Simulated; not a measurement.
# Bands by layer and vacuum level of bilayer T-MgI2, part 4 of 5

How far below the vacuum do the levels of bilayer T-MgI2 lie, and where along the normal do they sit?

DFT, PBE, plane-wave PAW, default files, scalar-relativistic (the session's first sound run).

So far, gap on the k-mesh (eV): step 2 (the crystal that the slab is cut from) 3.49.

**4. Layer-resolved bands, DOS and potential (continued)**

Regions along c: top from 15.2 to 21.8 Å, middle from 10.1 to 15.2 Å.

States with weight above 0.08 nearest the zero at K of the zone, within the window kept, -3.6 to 7.2 eV (levels that the program groups as degenerate share a row):

```
E (eV)  weight, total  weight, top  weight, middle
 -3.24           1.00         0.28            0.42
 -3.14           1.00         0.33            0.33
 -2.63           2.00         0.52            0.94
 -2.41           2.00         0.71            0.56
 -2.10           1.00         0.30            0.40
 -1.93           1.00         0.26            0.47
 -1.02           2.00         0.66            0.66
 -0.66           2.00         0.57            0.83
  4.15           1.00         0.34            0.32
  4.64           1.00         0.38            0.23
```

States with weight above 0.08 nearest the zero at Γ of the zone, within the window kept, -3.6 to 7.2 eV (levels that the program groups as degenerate share a row):

```
E (eV)  weight, total  weight, top  weight, middle
 -3.35           1.00         0.31            0.37
 -2.90           1.00         0.39            0.22
 -1.08           1.00         0.33            0.32
 -0.34           2.00         0.43            1.12
 -0.33           1.00         0.29            0.40
 -0.28           2.00         0.60            0.78
 -0.05           2.00         0.69            0.60
  0.00           2.00         0.52            0.93
  3.95           1.00         0.32            0.34
  4.44           1.00         0.39            0.20
```

States with weight above 0.08 nearest the zero at M of the zone, within the window kept, -3.6 to 7.2 eV (levels that the program groups as degenerate share a row):

```
E (eV)  weight, total  weight, top  weight, middle
 -3.06           1.00         0.33            0.34
 -2.86           1.00         0.30            0.38
 -1.67           1.00         0.29            0.40
 -1.28           1.00         0.36            0.27
 -1.26           1.00         0.25            0.49
 -1.16           1.00         0.32            0.35
 -0.80           1.00         0.28            0.42
 -0.74           1.00         0.34            0.32
 -0.56           1.00         0.31            0.36
 -0.43           1.00         0.25            0.49
```

The largest force component on a free atom is 0.098 eV/Å. The relaxation held a dispersion term that this run leaves out, so the two needn't agree; the term doesn't enter the levels.

**5. With spin–orbit coupling**

This step: DFT, PBE, plane-wave PAW, default files, with spin-orbit coupling.

Spin–orbit coupling splits and shifts levels of heavy atoms, so the bands are solved again with spinors.

input.yaml reads:

```yaml
crystal:
  lattice:
    - [4.1326979883, 0.0, 0.0]
    - [-2.0663489942, 3.579021444, 0.0]
    - [0.0, 0.0, 25.32]
  atoms:
    - { symbol: I, position: [0.3333333333, 0.6666666667, 0.7013936852] }
    - { symbol: Mg, position: [0.0, 0.0, 0.6350581282] }
    - { symbol: I, position: [0.6666666667, 0.3333333333, 0.5688549561] }
    - { symbol: I, position: [0.3333333333, 0.6666666667, 0.4311450439] }
    - { symbol: Mg, position: [0.0, 0.0, 0.3649418718] }
    - { symbol: I, position: [0.6666666667, 0.3333333333, 0.2986063148] }
kpoints:
  mp_grid: { grid: [6, 6, 1] }
  band_path:
    path:
      - [0.3333333333333, 0.3333333333333, 0.0]
      - [0.0, 0.0, 0.0]
      - [0.5, 0.0, 0.0]
      - [0.3333333333333, 0.3333333333333, 0.0]
    npoints: 20
scf:
  occupations: { method: fermi_dirac, width: 0.02 }
  n_extra_bands: 24
hamiltonian:
  xc: pbe
  pseudopotentials: { kind: paw_fr }
output:
  forces: true
  write_potential: true
  volumetric_format: []
  fatbands: true
magnetization:
  noncollinear: true
  spin_orbit: true
```

The run is started by

```bash
$ dft run input.yaml --threads 4 --pin off --max-ram 12288MiB --backend cpu --events-out ev --progress --plain --runs-dir out
```

Numbers of over 12 decimals in the logs are rounded to 6 here.

Output:

```text
[...]
non-collinear run that drives no moment, with spin-orbit: no starting moment large enough to seed its density (crystal.atoms[].spin), no starting occupations that ask for one, no magnetisation constraint and no magnetic field, so the semilocal B_xc is pinned to zero
Crystal: 6 atoms, lattice volume = 374.508 Å³
Basis set: ecut = 420 eV, 7189 PW (Γ), exchange–correlation on 60×60×360 points (8 copies of the dense FFT grid, shifted against one another)
Bands: 112, of which v1, the nominal top of the filled ones, is band 88 counted from 1 (87 counted from 0)
Symmetry: 12 space group operations + 12 with time reversal
[...]
k-points: 7 of 36
Projection manifold: j_resolved (fully-relativistic pseudo-atomic orbitals)
[...]
SCF iter   1: F=—  HF=-33918.055538 eV  |F-HF|=—  |Δ(HF+E_count)|=         —  Δρ=1.23e-2  dr2=1.06e0  dr2_m=0.00e0 (ungated)  ethr=1.28e-3  |M|=0.00e0 ∫|m|=0.00e0 μB  |m|>n=0.0e0 m-floor=0.0e0 τ_xc=0.0e0  β_m=0.30  ⟨swp⟩=4.3  Hψ=2994  notcnv=0
[...]
spin=Noncollinear: Resta preconditioning applied to the charge; magnetization (m_x, m_y, m_z) channels mix plain (no charge-response kernel on spin).
SCF iter   2: F=—  HF=-33917.879087 eV  |F-HF|=—  |Δ(HF+E_count)|=   1.76e-1  Δρ=8.69e-3  dr2=4.63e-1  dr2_m=0.00e0 (ungated)  ethr=1.20e-3  |M|=0.00e0 ∫|m|=0.00e0 μB  |m|>n=0.0e0 m-floor=0.0e0 τ_xc=0.0e0  β_m=0.59  ⟨swp⟩=2.9  Hψ=510  notcnv=0  defer=20
[...]
SCF iter   8: F=-33917.790944 eV  HF=-33917.790944 eV  |F-HF|=2.11e-8  |Δ(HF+E_count)|=   1.24e-6  Δρ=3.82e-6  dr2=9.35e-8  dr2_m=0.00e0 (ungated)  ethr=1.14e-10  |M|=0.00e0 ∫|m|=0.00e0 μB  |m|>n=0.0e0 m-floor=0.0e0 τ_xc=0.0e0  ⟨swp⟩=15.7  Hψ=3330  notcnv=0
SCF 1 converged in 8 iterations: F = -33917.790944 eV  dr2 = 9.35e-8
[...]
SCF converged after 8 iterations
Magnetization: |M| = 0.0000 μB,  M = (+0.0000, +0.0000, +0.0000) μB
Absolute magnetization: 0.0000 μB (∫|m|)
  site 0: m = (+0.0000, +0.0000, +0.0000) μB, |m| = 0.0000 μB  (R = 1.20 Å)
  site 1: m = (+0.0000, +0.0000, +0.0000) μB, |m| = 0.0000 μB  (R = 1.20 Å)
  site 2: m = (+0.0000, +0.0000, +0.0000) μB, |m| = 0.0000 μB  (R = 1.20 Å)
  site 3: m = (+0.0000, +0.0000, +0.0000) μB, |m| = 0.0000 μB  (R = 1.20 Å)
  site 4: m = (+0.0000, +0.0000, +0.0000) μB, |m| = 0.0000 μB  (R = 1.20 Å)
  site 5: m = (+0.0000, +0.0000, +0.0000) μB, |m| = 0.0000 μB  (R = 1.20 Å)
Free energy (F): -33917.790944 eV
[...]
Internal energy: -33917.790944 eV  (E = F + TS)
E sigma→0 (E₀):  -33917.790944 eV
Fermi energy:    1.766911 eV
[...]
--- Forces (eV/Å), atoms counted from 1 ---
  atom   1  I     -0.00000000     0.00000000     0.10950575
  atom   2  Mg     0.00000000    -0.00000000     0.02528654
  atom   3  I      0.00000000    -0.00000000    -0.00107816
  atom   4  I     -0.00000000     0.00000000     0.00107816
  atom   5  Mg    -0.00000000     0.00000000    -0.02528654
  atom   6  I      0.00000000    -0.00000000    -0.10950575
  max |Σ_I F_I| component: 4.16e-17 eV/Å
--- Band table (eV; the first three rows and the last of 7) ---
  k-point 0: bands = [... 84 lower, 0.1026, 0.1026, 0.1542, 0.1542, 3.7532, 3.7532, 4.2415, 4.2415, ... 20 higher]
  k-point 1: bands = [... 84 lower, -0.2060, -0.2060, -0.0370, -0.0370, 4.4826, 4.4826, 4.6196, 4.6196, ... 20 higher]
  k-point 2: bands = [... 84 lower, -0.4390, -0.4390, -0.2822, -0.2822, 3.7808, 3.7808, 3.9653, 3.9653, ... 20 higher]
  k-point 6: bands = [... 84 lower, -0.9111, -0.9111, -0.7325, -0.7325, 3.9448, 3.9448, 4.4276, 4.4276, ... 20 higher]
```

Run time: 2.9 min. Hardware: 4 threads of Intel Xeon Platinum 8488C (Sapphire Rapids), shared host; peak memory 3.7 GiB; 12 min of CPU time.

Numbers from this step:

| Quantity | Value |
| --- | --- |
| free energy | -33917.7909 eV |
| Fermi energy | 1.767 eV |
| gap on the k-mesh | 3.247 eV |
| gap on the path | 3.247 eV |
| least direct gap on the path | 3.599 eV |
| valence top on path | 0 eV |
| ionisation potential, upper face | 5.971 eV |
| upper vacuum level less the lowest empty level (Kohn–Sham affinity) | 2.724 eV |
| ionisation potential, lower face | 5.971 eV |

Electronic bands along the path, in eV, zero at the valence-band maximum; v1 is the highest filled band, c1 the lowest empty one:

```
  point     v4     v3     v2     v1
      K  -1.06  -1.06  -0.89  -0.89
halfway  -0.68  -0.68  -0.48  -0.48
      Γ  -0.05  -0.05   0.00   0.00
halfway  -0.49  -0.49  -0.30  -0.30
      M  -0.68  -0.68  -0.61  -0.61
halfway  -0.94  -0.94  -0.81  -0.81
      K  -1.06  -1.06  -0.89  -0.89
```

The two runs compared:

```
                                                                quantity  this run  base run  difference
                                   ionisation potential, upper face (eV)     5.971    6.3364      -0.365
upper vacuum level less the lowest empty level (Kohn–Sham affinity) (eV)    2.7243    2.7349     -0.0106
                                                  gap on the k-mesh (eV)    3.2467    3.6014      -0.355
```

The two runs differ clearly in the gap on the k-mesh: 3.25 eV against 3.60 eV.

**6. Core levels by total-energy differences**

This step: DFT, PBE, plane-wave PAW, default files, scalar-relativistic.

System of this step: MgI2. The cell holds 24 atoms: 16 I and 8 Mg. Its edges and angles: a = 8.265 Å, b = 8.265 Å, c = 25.320 Å, α = 90.0°, β = 90.0°, γ = 120.0°. It derives from MgI2. How the cell was made: sheets cut from a layered crystal; 2 sheets. Regions: L1, 4 atoms (4 I); L2, 4 atoms (4 Mg); L3, 4 atoms (4 I); rest, 12 atoms (8 I and 4 Mg). Vacuum lies along c.

XPS shifts tell sites apart. Each chosen atom gets a core hole in a self-consistent pass of its own, in a cell repeated 2×2×1 to part the hole from its images.

input.yaml reads:

```yaml
crystal:
  lattice:
    - [8.2653959766, 0.0, 0.0]
    - [-4.1326979883, 7.1580428881, 0.0]
    - [0.0, 0.0, 25.32]
  atoms:
    - { symbol: I, position: [0.1666666667, 0.3333333333, 0.7013936852] }
    - { symbol: I, position: [0.1666666667, 0.8333333333, 0.7013936852] }
    - { symbol: I, position: [0.6666666667, 0.3333333333, 0.7013936852] }
    - { symbol: I, position: [0.6666666667, 0.8333333333, 0.7013936852] }
    - { symbol: Mg, position: [0.0, 0.0, 0.6350581282] }
    - { symbol: Mg, position: [0.0, 0.5, 0.6350581282] }
    - { symbol: Mg, position: [0.5, 0.0, 0.6350581282] }
    - { symbol: Mg, position: [0.5, 0.5, 0.6350581282] }
    - { symbol: I, position: [0.3333333333, 0.1666666667, 0.5688549561] }
    - { symbol: I, position: [0.3333333333, 0.6666666667, 0.5688549561] }
    - { symbol: I, position: [0.8333333333, 0.1666666667, 0.5688549561] }
    - { symbol: I, position: [0.8333333333, 0.6666666667, 0.5688549561] }
    - { symbol: I, position: [0.1666666667, 0.3333333333, 0.4311450439] }
    - { symbol: I, position: [0.1666666667, 0.8333333333, 0.4311450439] }
    - { symbol: I, position: [0.6666666667, 0.3333333333, 0.4311450439] }
    - { symbol: I, position: [0.6666666667, 0.8333333333, 0.4311450439] }
    - { symbol: Mg, position: [0.0, 0.0, 0.3649418718] }
    - { symbol: Mg, position: [0.0, 0.5, 0.3649418718] }
    - { symbol: Mg, position: [0.5, 0.0, 0.3649418718] }
    - { symbol: Mg, position: [0.5, 0.5, 0.3649418718] }
    - { symbol: I, position: [0.3333333333, 0.1666666667, 0.2986063148] }
    - { symbol: I, position: [0.3333333333, 0.6666666667, 0.2986063148] }
    - { symbol: I, position: [0.8333333333, 0.1666666667, 0.2986063148] }
    - { symbol: I, position: [0.8333333333, 0.6666666667, 0.2986063148] }
kpoints:
  mp_grid: { grid: [3, 3, 1] }
scf:
  occupations: { method: fermi_dirac, width: 0.02 }
  n_extra_bands: 8
hamiltonian:
  xc: pbe
  pseudopotentials: { kind: paw }
output:
  forces: true
  write_potential: true
  volumetric_format: []
  core_levels:
    shells: { I: "3d", Mg: "2p" }
    counted_from: conduction_bottom
    add_spin: false
```

Output:

```text
[...]
Crystal: 24 atoms, lattice volume = 1498.034 Å³
Basis set: ecut = 420 eV, 29335 PW (Γ), exchange–correlation on 120×120×360 points (8 copies of the dense FFT grid, shifted against one another)
Bands: 184, of which v1, the nominal top of the filled ones, is band 176 counted from 1 (175 counted from 0)
Symmetry: 48 space group operations
[...]
k-points: 3 of 9
[...]
SCF iter   1: F=—  HF=-135622.276833 eV  |F-HF|=—  |Δ(HF+E_count)|=         —  Δρ=6.25e-4  dr2=1.90e-2  ethr=1.77e-3  ⟨swp⟩=10.0  Hψ=3135  notcnv=0
[...]
SCF iter   7: F=-135622.277341 eV  HF=-135622.277341 eV  |F-HF|=1.80e-8  |Δ(HF+E_count)|=   9.79e-7  Δρ=7.17e-7  dr2=9.20e-9  ethr=2.84e-11  ⟨swp⟩=17.3  Hψ=4510  notcnv=0
SCF 1 converged in 7 iterations: F = -135622.277341 eV  dr2 = 9.20e-9
[...]
── core hole 1/3: 3d of I 0 ──
── 3d of I 0: 621.367 eV over the cell without the hole, in 15 iterations ──
── core hole 2/3: 2p of Mg 4 ──
── 2p of Mg 4: 52.050 eV over the cell without the hole, in 24 iterations ──
── core hole 3/3: 3d of I 8 ──
── 3d of I 8: 621.334 eV over the cell without the hole, in 13 iterations ──
SCF converged after 7 iterations
Free energy (F): -135622.277341 eV
[...]
Internal energy: -135622.277341 eV  (E = F + TS)
E sigma→0 (E₀):  -135622.277341 eV
Fermi energy:    1.589792 eV
[...]
--- Forces (eV/Å), atoms counted from 1 ---
  atom   1  I      0.00000000     0.00000000     0.09791868
  atom   2  I      0.00000000     0.00000000     0.09791868
  atom   3  I      0.00000000     0.00000000     0.09791868
  atom   4  I      0.00000000     0.00000000     0.09791868
  atom   5  Mg     0.00000000    -0.00000000     0.02531960
  atom   6  Mg     0.00000000    -0.00000000     0.02531960
  atom   7  Mg     0.00000000    -0.00000000     0.02531960
  atom   8  Mg     0.00000000    -0.00000000     0.02531960
  atom   9  I     -0.00000000    -0.00000000     0.01045767
  atom  10  I      0.00000000    -0.00000000     0.01045767
  atom  11  I     -0.00000000    -0.00000000     0.01045767
  atom  12  I     -0.00000000    -0.00000000     0.01045767
  atom  13  I      0.00000000     0.00000000    -0.01045767
  atom  14  I      0.00000000     0.00000000    -0.01045767
  atom  15  I     -0.00000000     0.00000000    -0.01045767
  atom  16  I     -0.00000000     0.00000000    -0.01045767
  atom  17  Mg    -0.00000000     0.00000000    -0.02531960
  atom  18  Mg    -0.00000000     0.00000000    -0.02531960
  atom  19  Mg    -0.00000000     0.00000000    -0.02531960
  atom  20  Mg    -0.00000000     0.00000000    -0.02531960
  atom  21  I     -0.00000000    -0.00000000    -0.09791868
  atom  22  I     -0.00000000    -0.00000000    -0.09791868
  atom  23  I     -0.00000000    -0.00000000    -0.09791868
  atom  24  I     -0.00000000    -0.00000000    -0.09791868
  max |Σ_I F_I| component: 1.80e-16 eV/Å
--- Band table (eV) ---
  k-point 0: bands = [... 172 lower, -0.2574, -0.2574, -0.2079, -0.2079, 3.3936, 3.3936, 3.3936, 3.4564, ... 4 higher]
  k-point 1: bands = [... 172 lower, -0.5205, -0.4715, -0.3663, -0.2838, 3.7741, 3.9588, 4.0113, 4.0113, ... 4 higher]
  k-point 2: bands = [... 172 lower, -0.7227, -0.5150, -0.5150, -0.5150, 3.9452, 4.4307, 4.5576, 4.5576, ... 4 higher]
--- Core levels from the conduction bottom, as differences alone (as output.core_levels.counted_from types it; a hole's nearest image at 8.3 Å) ---
  the holes have no spin, as output.core_levels.add_spin types it
  atom         alike  shell      binding/eV   shift/eV difference/eV images/eV   SCF
  I 0              8     3d               –     +0.000       621.367         –    15
  Mg 4             8     2p               –     +0.000        52.050         –    24
  I 8              8     3d               –     -0.033       621.334         –    13
  the dataset of I with a 3d hole: scattering error 0.001 eV; free atom: scalar-relativistic, large and small components
  the two lines of I's 3d: 3d3/2 +6.869 eV and 3d5/2 -4.580 eV off its levels, 2 : 3 in strength
  the dataset of Mg with a 2p hole: scattering error 0.005 eV (0.000 eV in the local channel); free atom: scalar-relativistic, large and small components
  the two lines of Mg's 2p: 2p1/2 +0.179 eV and 2p3/2 -0.090 eV off its levels, 1 : 2 in strength
```

The job ended after 2.3 min (4 threads; peak memory 4 GiB).

This step gave:

```yaml
free_energy: -135622.2773 eV
fermi_energy: 1.590 eV
symmetry_operations: 48
gap_on_the_k_mesh: 3.601 eV
ionisation_potential_upper_face: 6.336 eV
upper_vacuum_level_less_the_lowest_empty_level_kohn_sham_affinity: 2.735 eV
ionisation_potential_lower_face: 6.336 eV
```

Each level is the free energy with the hole less that without it. The electron stays in the lowest empty state, so these are excitation energies, not binding energies. The hole's nearest image is 8.3 Å away, and the holes carry no spin, so absolute levels are rough.

```
atom   region  shell  level (eV)  shift (eV)  potential at nucleus, shift (V)     j lines (eV)  doubts
  I1  layer 1     3d      621.37       +0.03                            -0.02  628.24 / 616.79       -
 Mg5  layer 2     2p       52.05           -                            +0.00    52.23 / 51.96       -
  I9  layer 3     3d      621.33       +0.00                            +0.00  628.20 / 616.75       -
```

Levels of p, d and f shells are means over their two j lines, weighted by degeneracy; the splitting comes from the atom's own solve. Shifts count from the last listed atom of each element. With the electron kept in the cell, its attraction to the hole differs by site and enters these shifts. A higher potential at the nucleus binds core electrons more tightly, so that column is a rough initial-state shift.

The I 3d5/2 lines of the listed atoms alone (other atoms of the cell aren't counted), as Gaussians 0.5 eV wide, no depth weighting. Intensity against I 3d5/2 level; read off at these points:

```
I 3d5/2 level (eV)  intensity (%)
            615.80        0.00308
            615.90         0.0235
            616.00          0.144
            616.10          0.704
            616.20           2.76
            616.30           8.70
            616.40           22.0
            616.50           44.6
            616.60           72.5
            616.70           94.7
            616.78           99.9
            616.80           99.1
            616.90           83.2
            617.00           56.1
            617.10           30.3
            617.20           13.1
            617.30           4.57
            617.40           1.27
            617.50          0.285
            617.60         0.0513
            617.70        0.00741
```

(Part 4 of 5 ends here.)

[Logs are printed without paths, hosts, clocks, repeated set-up lines and the standing remarks that a program may print on its own settings, such as how far it seeks lower states.]

[Hosts, paths, dates, database ids (printed as entryN), source tags and the programs' standing remarks are cut or masked in the printed files.]

[Maps of the electrostatic potential energy from the program leave out the sawtooth potential of an applied field or a dipole correction, so their vacuum need not be flat; work functions include it.]
